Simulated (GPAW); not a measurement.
TePb (Fm-3m), treated twice.

The structure is cubic, space group Fm-3m (No. 225). The conventional cell has a = 6.462 Å, b = 6.462 Å, c = 6.462 Å, α = 90.00°, β = 90.00°, γ = 90.00°. Te has 6 Pb at 3.23 Å nearest. Pb has 6 Te at 3.23 Å nearest. Farther neighbours and most contacts between anions are not listed.

```
Te Pb
1.0
     0.00000    3.23100    3.23100
     3.23100    0.00000    3.23100
     3.23100    3.23100    0.00000
Te Pb
1 1
Direct
  0.50000 0.50000 0.50000
  0.00000 0.00000 0.00000
```

The cell and positions come from the Crystallography Open Database and are kept as given unless a step says otherwise. Spin-orbit coupling is left out unless a run names it.

The first (GPAW, G0W0 on PBE, PAW, 4×4×4 mesh, 369 bands, screening to 180 eV, Godby-Needs plasmon pole) moved the gap on the mesh from 0.69 eV to 0.86 eV.

What gap does the second give (GPAW, one-shot Hartree-Fock on PBE, PAW, 4×4×4 mesh, static)?

4.48 eV, that is +3.62 eV from the first. Without screening, exchange opens the gap far too much.

The 4×4×4 mesh is coarse for this cell, which bears on the long-range parts of exchange and screening.

Wall times in the study that this comes from, which may hold more runs than are used here (GPAW, TePb, 2 atoms, cutoff 450 eV), all on 4 MPI ranks of AMD EPYC 9R45 (Zen 5), shared host:

| run | level | k-mesh | bands | screening cutoff | frequencies | wall time |
| --- | --- | --- | --- | --- | --- | --- |
| SCF | PBE | 6×6×6 | – | – | – | 3.8 s |
| states at fixed density | PBE | 4×4×4 | 805 | – | – | 6.6 s |
| G0W0 | PBE | 4×4×4 | 369 | 180 eV | plasmon pole | 2.5 min |
| hybrid levels | Hartree-Fock on PBE | 4×4×4 | – | – | – | 3.1 s |

Each time is that of one step. Some steps read the files of earlier runs, which need not all be listed here.

[Paths, hosts, dates, memory and timing lines, banners, echoed tables and standing remarks are left out of the program output.]

[Logs are printed without paths, hosts, clocks, repeated set-up lines and the standing remarks that a program may print on its own settings, such as how far it seeks lower states.]

[Runs of the session that timed out or met a known fault of the program may be left out.]

[Hosts, paths, dates, database ids (printed as entryN), source tags and the programs' standing remarks are cut or masked in the printed files.]
